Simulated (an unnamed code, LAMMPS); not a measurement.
# Free surface of aqueous Sr2+ and acetate, 4.6 mol of salt per kg of water at 360 K (102 atoms) in motion

Wanted: a short trajectory of free surface of aqueous Sr2+ and acetate, 4.6 mol of salt per kg of water at 360 K (102 atoms) with its pair distributions.

Main program and level: unnamed code; Kohn-Sham DFT, PBE+D4, PAW (set soft_2), plane waves.

## (1) Set-up

The cell holds 102 atoms: 8 C, 32 O, 60 H and 2 Sr. Its edges and angles: a = 10.022 Å, b = 10.022 Å, c = 21.418 Å, α = 90.0°, β = 90.0°, γ = 90.0°. 24 H2O, 2 Sr2+, 4 acetate placed at random, at 1.48 g/cm³, as a film with 12 Å of vacuum; overlaps pushed apart, then 10 ps at 400 K with divalent ions of Li, Roberts, Chakravorty and Merz (J. Chem. Theory Comput. 9, 2733 (2013)); MMFF94 bonds, angles, torsions, charges and radii (Halgren, J. Comput. Chem. 17, 490 (1996)) in harmonic and 12-6 forms; SPC/E water (Berendsen, Grigera and Straatsma, J. Phys. Chem. 91, 6269 (1987)). Snapshot after 20 ps at 360 K and fixed volume. Vacuum lies along c.

What the set-up can't give: The network of contacts between molecules at the start is that of the classical potential that made the cell. The concentration wasn't checked against solubility and may exceed it. The Brillouin zone is sampled at Γ only, in a cell whose shortest periodic width is 10 Å.

## (2) The classical run that made the cell

A classical potential makes the cell.

This step: classical MD, divalent ions of Li, Roberts, Chakravorty and Merz (J. Chem. Theory Comput. 9, 2733 (2013)); MMFF94 bonds, angles, torsions, charges and radii (Halgren, J. Comput. Chem. 17, 490 (1996)) in harmonic and 12-6 forms; SPC/E water (Berendsen, Grigera and Straatsma, J. Phys. Chem. 91, 6269 (1987)) (LAMMPS 22 Jul 2025 - Update 4).

in.lmp

```
# free surface of aqueous Sr2+ and acetate, 4.6 mol of salt per kg of water
units real
atom_style full
boundary p p p
bond_style harmonic
angle_style harmonic
dihedral_style opls
improper_style harmonic
special_bonds lj 0 0 0.5 coul 0 0 0.75
read_data data.lmp
neigh_modify delay 0 every 1 check yes one 4000
comm_modify cutoff 12.0
timestep 0.5
thermo_style custom step time temp pe press density
thermo_modify norm yes
# push overlapping molecules apart
pair_style soft 2.6
pair_coeff * * 0.0
variable a equal ramp(1,60)
fix ad all adapt 1 pair soft a * * v_a
velocity all create 400 665076 mom yes dist gaussian
fix lim all nve/limit 0.03
fix lan all langevin 400 400 50 665077 zero yes
thermo 1000
run 3000 post no
unfix ad
pair_style lj/cut/coul/long 9.0
pair_modify mix arithmetic
pair_coeff 1 1 0.0678 3.3680   # C
pair_coeff 2 2 0.0678 3.4070   # C
pair_coeff 3 3 0.0763 3.0960   # O
pair_coeff 4 4 0.0216 2.5400   # H
pair_coeff 5 5 0.1553 3.1660   # O
pair_coeff 6 6 0.0000 1.0000   # H
# [... 20 lines left out ...]
compute msd all msd com yes
thermo 5000
fix md all nvt temp 360 360 100
run 20000 post no
print "== T360: mean square displacement over the hold $(c_msd[4]:%.2f) A^2"
unfix md
uncompute msd
write_dump all custom T360.dump id type xs ys zs modify sort id
```

Run with:

```console
$ lmp -in in.lmp -log none -nocite
```

Numbers of over 12 decimals in the logs are rounded to 6 here.

Log:

```text
LAMMPS (22 Jul 2025 - Update 4)
Reading data file ...
  orthogonal box = (0 0 0) to (10.02244 10.02244 21.41834)
  102 atoms
  orthogonal box = (0 0 0) to (10.02244 10.02244 21.41834)
  72 bonds
  60 angles
  24 dihedrals
  4 impropers
WARNING: Bond/angle/dihedral extent > half of periodic box length
   Step          Time           Temp          PotEng         Press         Density
         0   0              400            0.17751848     3599.4211      0.65124363
      1000   500            412.93327      0.62859027     9266.5232      0.65124363
      2000   1000           421.96842      0.55445707     11780.626      0.65124363
      3000   1500           414.20263      0.46503673     4076.4301      0.65124363
WARNING: Bond/angle/dihedral extent > half of periodic box length
PPPM initialization ...
  G vector (1/distance) = 0.30743082
  grid = 8 8 12
[... 31 lines left out ...]
WARNING: Bond/angle/dihedral extent > half of periodic box length
   Step          Time           Temp          PotEng         Press         Density
[... 4 lines left out ...]
WARNING: Bond/angle/dihedral extent > half of periodic box length
WARNING: Bond/angle/dihedral extent > half of periodic box length
   Step          Time           Temp          PotEng         Press         Density
[... 2 lines left out ...]
     25000   24000          372.16295     -12.746882      86.131493      0.65124363
     30000   29000          299.56487     -12.752521     -5065.9467      0.65124363
     35000   34000          337.78773     -12.589041      1498.8543      0.65124363
     37000   36000          354.82119     -12.538329     -684.32666      0.65124363
WARNING: Bond/angle/dihedral extent > half of periodic box length
== T360: mean square displacement over the hold 13.29 A^2
```

The input also reads data.lmp (atoms, bonds and types; not printed here).

## (3) Single point at the start

The forces at the start show how far the geometry lies from a minimum of this functional.

input.yaml

```yaml
crystal:
  lattice:
    - [10.02244, 0.0, 0.0]
    - [0.0, 10.02244, 0.0]
    - [0.0, 0.0, 21.41834]
  atoms:
    - { symbol: C, position: [0.15618, 0.28962, 0.60175] }
    - { symbol: C, position: [0.01368, 0.23327, 0.59963] }
    - { symbol: O, position: [0.91738, 0.30371, 0.58251] }
    - { symbol: O, position: [0.99876, 0.11457, 0.60785] }
    - { symbol: H, position: [0.20322, 0.22296, 0.63373] }
    - { symbol: H, position: [0.16639, 0.39668, 0.62118] }
    - { symbol: H, position: [0.20929, 0.27868, 0.55409] }
    - { symbol: C, position: [0.10285, 0.6197, 0.73479] }
    - { symbol: C, position: [0.16323, 0.72596, 0.69663] }
    - { symbol: O, position: [0.08639, 0.788, 0.65977] }
    - { symbol: O, position: [0.29144, 0.73795, 0.70454] }
    - { symbol: H, position: [0.01836, 0.66994, 0.75561] }
    - { symbol: H, position: [0.17711, 0.60526, 0.77362] }
    - { symbol: H, position: [0.0928, 0.5296, 0.70456] }
    - { symbol: C, position: [0.55667, 0.94017, 0.34941] }
    - { symbol: C, position: [0.54059, 0.03992, 0.40275] }
    - { symbol: O, position: [0.54206, 0.15538, 0.38511] }
    - { symbol: O, position: [0.5095, 0.99152, 0.45571] }
    - { symbol: H, position: [0.45307, 0.917, 0.33231] }
    - { symbol: H, position: [0.60152, 0.8483, 0.36997] }
    - { symbol: H, position: [0.61822, 0.97825, 0.31076] }
    - { symbol: C, position: [0.0406, 0.73089, 0.4172] }
    - { symbol: C, position: [0.96325, 0.78573, 0.47349] }
    - { symbol: O, position: [0.99478, 0.89978, 0.49144] }
    - { symbol: O, position: [0.8977, 0.71399, 0.50929] }
    - { symbol: H, position: [0.1404, 0.70602, 0.4405] }
    - { symbol: H, position: [0.05061, 0.79589, 0.37282] }
    - { symbol: H, position: [0.99422, 0.64227, 0.40181] }
    - { symbol: O, position: [0.48736, 0.38608, 0.5287] }
    - { symbol: H, position: [0.47308, 0.45616, 0.56125] }
    - { symbol: H, position: [0.43836, 0.3031, 0.54078] }
    - { symbol: O, position: [0.4608, 0.35487, 0.69716] }
    - { symbol: H, position: [0.41002, 0.28449, 0.67412] }
    - { symbol: H, position: [0.41937, 0.44398, 0.68908] }
    - { symbol: O, position: [0.39248, 0.81424, 0.51629] }
    - { symbol: H, position: [0.45456, 0.88109, 0.49738] }
    - { symbol: H, position: [0.31018, 0.86053, 0.53138] }
    - { symbol: O, position: [0.2619, 0.72881, 0.89127] }
    - { symbol: H, position: [0.23659, 0.68685, 0.8506] }
    - { symbol: H, position: [0.18249, 0.73071, 0.91953] }
    - { symbol: O, position: [0.20372, 0.95065, 0.57838] }
    - { symbol: H, position: [0.14121, 0.01639, 0.59782] }
    - { symbol: H, position: [0.186, 0.85979, 0.5958] }
    - { symbol: O, position: [0.23942, 0.53143, 0.49125] }
    - { symbol: H, position: [0.29694, 0.61132, 0.49886] }
    - { symbol: H, position: [0.26568, 0.45826, 0.52052] }
    - { symbol: O, position: [0.46647, 0.93005, 0.65716] }
    - { symbol: H, position: [0.4054, 0.85734, 0.6715] }
    - { symbol: H, position: [0.49608, 0.98394, 0.69393] }
    - { symbol: O, position: [0.86813, 0.466, 0.48566] }
    - { symbol: H, position: [0.8931, 0.40192, 0.51949] }
    - { symbol: H, position: [0.88331, 0.5594, 0.50048] }
    - { symbol: O, position: [0.45664, 0.44559, 0.37808] }
    - { symbol: H, position: [0.38646, 0.49975, 0.3995] }
    - { symbol: H, position: [0.41756, 0.40194, 0.34028] }
    - { symbol: O, position: [0.63567, 0.63089, 0.46743] }
    - { symbol: H, position: [0.5919, 0.68872, 0.4995] }
    - { symbol: H, position: [0.73162, 0.65674, 0.46323] }
    - { symbol: O, position: [0.40891, 0.12693, 0.54098] }
    - { symbol: H, position: [0.35537, 0.04902, 0.5559] }
    - { symbol: H, position: [0.4601, 0.10093, 0.50279] }
    - { symbol: O, position: [0.39244, 0.62009, 0.6049] }
    - { symbol: H, position: [0.40903, 0.6911, 0.57303] }
    - { symbol: H, position: [0.36432, 0.66233, 0.6451] }
    - { symbol: O, position: [0.13899, 0.08174, 0.44073] }
    - { symbol: H, position: [0.19013, 0.1431, 0.46871] }
    - { symbol: H, position: [0.10206, 0.00616, 0.46584] }
    - { symbol: O, position: [0.7213, 0.72114, 0.65012] }
    - { symbol: H, position: [0.74816, 0.62505, 0.65029] }
    - { symbol: H, position: [0.62782, 0.72966, 0.66594] }
    - { symbol: O, position: [0.77989, 0.46991, 0.33664] }
    - { symbol: H, position: [0.85181, 0.52131, 0.3583] }
    - { symbol: H, position: [0.79063, 0.47925, 0.29043] }
    - { symbol: O, position: [0.78036, 0.05512, 0.68307] }
    - { symbol: H, position: [0.69366, 0.07975, 0.7031] }
    - { symbol: H, position: [0.84168, 0.13381, 0.68373] }
    - { symbol: O, position: [0.86179, 0.19396, 0.40634] }
    - { symbol: H, position: [0.90091, 0.22871, 0.36658] }
    [... 18 atom lines left out ...]
    - { symbol: H, position: [0.33442, 0.86257, 0.84372] }
    - { symbol: O, position: [0.29401, 0.23905, 0.3522] }
    - { symbol: H, position: [0.24268, 0.15375, 0.35532] }
    - { symbol: H, position: [0.38886, 0.22293, 0.36458] }
    - { symbol: Sr, position: [0.88739, 0.89676, 0.60064] }
    - { symbol: Sr, position: [0.65854, 0.34783, 0.43948] }
kpoints:
  mp_grid: { grid: [1, 1, 1] }
hamiltonian:
  xc: pbe
  dispersion: d4
scf:
  occupations: { method: fermi_dirac, width: 0.05 }
output:
  forces: true
```

Run with:

```console
$ dft run input.yaml --threads 4 --pin off --max-ram 8192MiB --backend cpu --events-out ev --progress --plain --runs-dir out
```

Log:

```text
Engine: dft, aarch64-unknown-linux-gnu
Pseudopotentials: kind: paw
Pseudopotential: C, paw, valence charge 4, recommended cutoff 420 eV (normal), C.paw
Pseudopotential: O, paw, valence charge 6, recommended cutoff 420 eV (normal), O.paw
Pseudopotential: H, paw, valence charge 1, recommended cutoff 420 eV (normal), H.paw
Pseudopotential: Sr, paw, valence charge 10, recommended cutoff 420 eV (normal), Sr.paw
Functional definition: PBE
  parameter kappa = 0.804
  parameter beta = 0.066725
  exchange = pbe_x(kappa = kappa, mu = beta*pi^2/3)
  correlation = pbe_c(beta = beta)
Crystal: 102 atoms, lattice volume = 2151.457 Å³
Basis set: ecut = 420 eV, 41979 PW (Γ), exchange–correlation on 144×144×288 points (8 copies of the dense FFT grid, shifted against one another)
Bands: 254, of which v1, the nominal top of the filled ones, is band 152 counted from 1 (151 counted from 0)
Symmetry: 1 space group operations
Space group: P1 (ITA 1), of the structure as read, at distance tolerance 1.3e-4 Å
k-points: 1
Non-local potential: C, projectors of the file, l = 0: 2, l = 1: 2, l = 2: 1
Non-local potential: O, projectors of the file, l = 0: 2, l = 1: 2, l = 2: 1
Non-local potential: H, projectors of the file, l = 0: 2, l = 1: 1
Non-local potential: Sr, projectors of the file, l = 0: 3, l = 1: 2, l = 2: 2
PAW form: soft (Blöchl's): semilocal exchange-correlation on the pseudo side does not see the compensation charge
PAW one-centre angular grid: C, 110 points (default); XC on 64 Gauss nodes
PAW one-centre angular grid: O, 110 points (default); XC on 64 Gauss nodes
PAW one-centre angular grid: H, 110 points (default); XC on 64 Gauss nodes
PAW one-centre angular grid: Sr, 110 points (default); XC on 64 Gauss nodes
Initial density: superposition of atomic densities (neutral atoms: chi_scale 0, normalization atom), corrected by the library's trained network
Initial wavefunctions: pseudopotential atomic-orbital guess
Functional: x = pbe(κ = 0.804, μ = 0.219515), c = pbe(β = 0.066725)
SCF iter   1: F=—  HF=-28224.562925 eV  |F-HF|=—  |Δ(HF+E_count)|=         —  Δρ=2.58e-3  dr2=2.33e-1  ethr=1.77e-3  ⟨swp⟩=8.0  Hψ=1324  notcnv=0  defer=63
preconditioner: auto → Resta (q_TF=auto, 1.969 Å⁻¹)  ε∞=1.8  [insulator: Δε(μ)=3.893 eV  Ē_g=15.633 eV  σ=0.050 eV  W_gap=1.00  n_scr=256 (ndim 8)  ℏωp=13.7 eV  f_vac=0.571  D(μ)=0.00/eV (n_scr^D=0)  ε∞_Penn≈1.8  vacuum switching on, ρ_ref=1.8e-2 e/Å³]
SCF iter   2: F=—  HF=-28224.495121 eV  |F-HF|=—  |Δ(HF+E_count)|=   6.78e-2  Δρ=1.44e-3  dr2=3.84e-2  ethr=7.68e-5  ⟨swp⟩=2.0  Hψ=408  notcnv=0  defer=95
SCF iter   3: F=—  HF=-28224.486979 eV  |F-HF|=—  |Δ(HF+E_count)|=   8.14e-3  Δρ=5.87e-4  dr2=8.15e-3  ethr=1.26e-5  ⟨swp⟩=2.0  Hψ=314  notcnv=0  defer=17
automatic band count: iteration 3 solves 176 bands in place of 254: the levels show a gap, and the empty bands left out lie too high to hold charge; the band table lists the bands solved (type scf.n_extra_bands for more)
SCF iter   4: F=—  HF=-28224.486681 eV  |F-HF|=—  |Δ(HF+E_count)|=   2.97e-4  Δρ=2.61e-4  dr2=1.21e-3  ethr=2.68e-6  ⟨swp⟩=2.0  Hψ=314  notcnv=0  defer=17
SCF iter   5: F=—  HF=-28224.486646 eV  |F-HF|=—  |Δ(HF+E_count)|=   3.56e-5  Δρ=1.31e-4  dr2=2.95e-4  ethr=3.99e-7  ⟨swp⟩=3.0  Hψ=370  notcnv=0  defer=17
SCF iter   6: F=—  HF=-28224.486625 eV  |F-HF|=—  |Δ(HF+E_count)|=   2.09e-5  Δρ=3.09e-5  dr2=1.33e-5  ethr=9.70e-8  ⟨swp⟩=3.0  Hψ=326  notcnv=0  defer=17
SCF iter   7: F=—  HF=-28224.487969 eV  |F-HF|=—  |Δ(HF+E_count)|=   1.34e-3  Δρ=1.30e-5  dr2=2.57e-6  ethr=4.38e-9  ⟨swp⟩=3.0  Hψ=310  notcnv=0  defer=17
SCF iter   8: F=—  HF=-28224.487970 eV  |F-HF|=—  |Δ(HF+E_count)|=   5.61e-7  Δρ=4.60e-6  dr2=2.94e-7  ethr=8.46e-10  ⟨swp⟩=3.0  Hψ=328  notcnv=0  defer=17
SCF iter   9: F=-28224.487970 eV  HF=-28224.487970 eV  |F-HF|=1.97e-8  |Δ(HF+E_count)|=   2.00e-7  Δρ=1.67e-6  dr2=3.89e-8  ethr=3.29e-11  ⟨swp⟩=5.0  Hψ=718  notcnv=0
SCF 1 converged in 9 iterations: F = -28224.487970 eV  dr2 = 3.89e-8
  greatest PAW one-centre occupation: 0.987 electrons in one spin orbital (limit 2), on the Sr atom at site 100 (counted from 0), in its partial waves of l = 0
SCF converged after 9 iterations
Free energy (F): -28224.487970 eV
Harris-Foulkes:  -28224.487970 eV  (|F-HF|=1.97e-8)
Internal energy: -28224.487970 eV  (E = F + TS)
E sigma→0 (E₀):  -28224.487970 eV
Fermi energy:    -1.218742 eV
--- Per-component energies (eV) ---
  E_band       = -3463.354977
  E_kinetic    = 7637.696496
  E_local      = -114079.033006  (includes V_loc(G=0)·N_el)
  E_nonlocal   = 2264.484461
  E_hartree    = 53261.140793
  E_xc         = -3604.199801
  E_vxc        = -4471.056272  (∫ρ·V_xc dr)
  E_paw        = -11291.082607  (= ΣΔE_a)
  E_vpaw       = -1337.741408  (= ΣTr[D̂ρ^β])
  E_aug_tail   = 0.008018  (compensation charges beyond the density's cutoff)
  E_ewald      = 37590.193588
  E_disp       = -3.695911  (pairwise vdW)
  E_smearing   = -0.000000  (= −TS)
  E_closure    = 0.000000  (closes the sum)
  Σ components = -28224.487970   (vs F -28224.487970, Δ=0.00e0)
--- Forces (eV/Å), atoms counted from 1 ---
  atom   1  C     -0.03574833     1.36307049    -0.36092882
  atom   2  C      1.61767852     2.72211137    -1.46328443
  atom   3  O     -0.00378143     1.57658285     0.01245309
  atom   4  O      0.34886606    -3.73437593     1.10198192
  atom   5  H      1.02123636    -0.47751630     0.56649136
  atom   6  H     -0.34363628    -1.39981575    -0.88751882
  atom   7  H     -0.90699649     0.14753487     1.41812911
  atom   8  C      1.08553976    -0.13600049     1.21845937
  atom   9  C      0.92314073     0.17620215    -0.53782833
  atom  10  O      0.73768675     0.03534879     0.00083398
  atom  11  O     -0.76485023     0.78256989    -0.59878551
  atom  12  H     -1.12836181    -0.78344055    -0.00275330
  atom  13  H     -0.63624116    -0.65660238    -0.59840031
  atom  14  H     -0.55025278     0.40264177     0.77955967
[...]
atom 101  Sr    -0.85125520    -0.62807007     0.10817917
  atom 102  Sr     0.32117280     0.45678140     0.43520559
  max |Σ_I F_I| component: 1.02e-4 eV/Å
```

Wall time 11 s (4 threads of Arm Neoverse V2, shared host); peak memory 1.9 GiB.

Read from the output:

```yaml
free_energy: -28224.4880 eV
free_energy_per_atom: -276.7107 eV/atom
scf_cycles: 9
r_m_s_force_component: 0.7975 eV/Å
longest_force: 4.037 eV/Å
fermi_energy: -1.219 eV
```

The r.m.s. force component of 0.80 eV/Å sets the starting point.

Neighbours are counted within 1.21 Å (H-O), 1.34 Å (H-C), 1.73 Å (O-C), 3.12 Å (O-Sr), 1.85 Å (C-C).

Length of the force by element and coordination:

```tsv
element	coordination	atoms	mean length of the force (eV/Å)	spread	least	most
C	all	8	2.12	1.06	1.08	4.04
C	3	4	2.82	1.11	1.08	4.04
C	4	4	1.42	0.133	1.29	1.64
H	all	60	1.12	0.391	0.249	1.85
O	all	32	1.15	0.811	0.378	3.91
O	1	3	1.46	0.149	1.25	1.58
O	2	19	1.26	1.01	0.378	3.91
O	3	10	0.848	0.188	0.524	1.18
Sr	all	2	0.886	0.178	0.708	1.06
Sr	7	1	1.06	0	1.06	1.06
Sr	8	1	0.708	0	0.708	0.708
```

(Part 1 of 3 ends here.)

[Logs are printed without paths, hosts, clocks, repeated set-up lines and the standing remarks that a program may print on its own settings, such as how far it seeks lower states.]

[Hosts, paths, dates, database ids (printed as entryN), source tags and the programs' standing remarks are cut or masked in the printed files.]

[The MMFF94 radii named for the starting cell were scaled by 0.96; in molecules described by MMFF94, hydrogen bound to N, O or S took a small fixed 12-6 site in their place.]
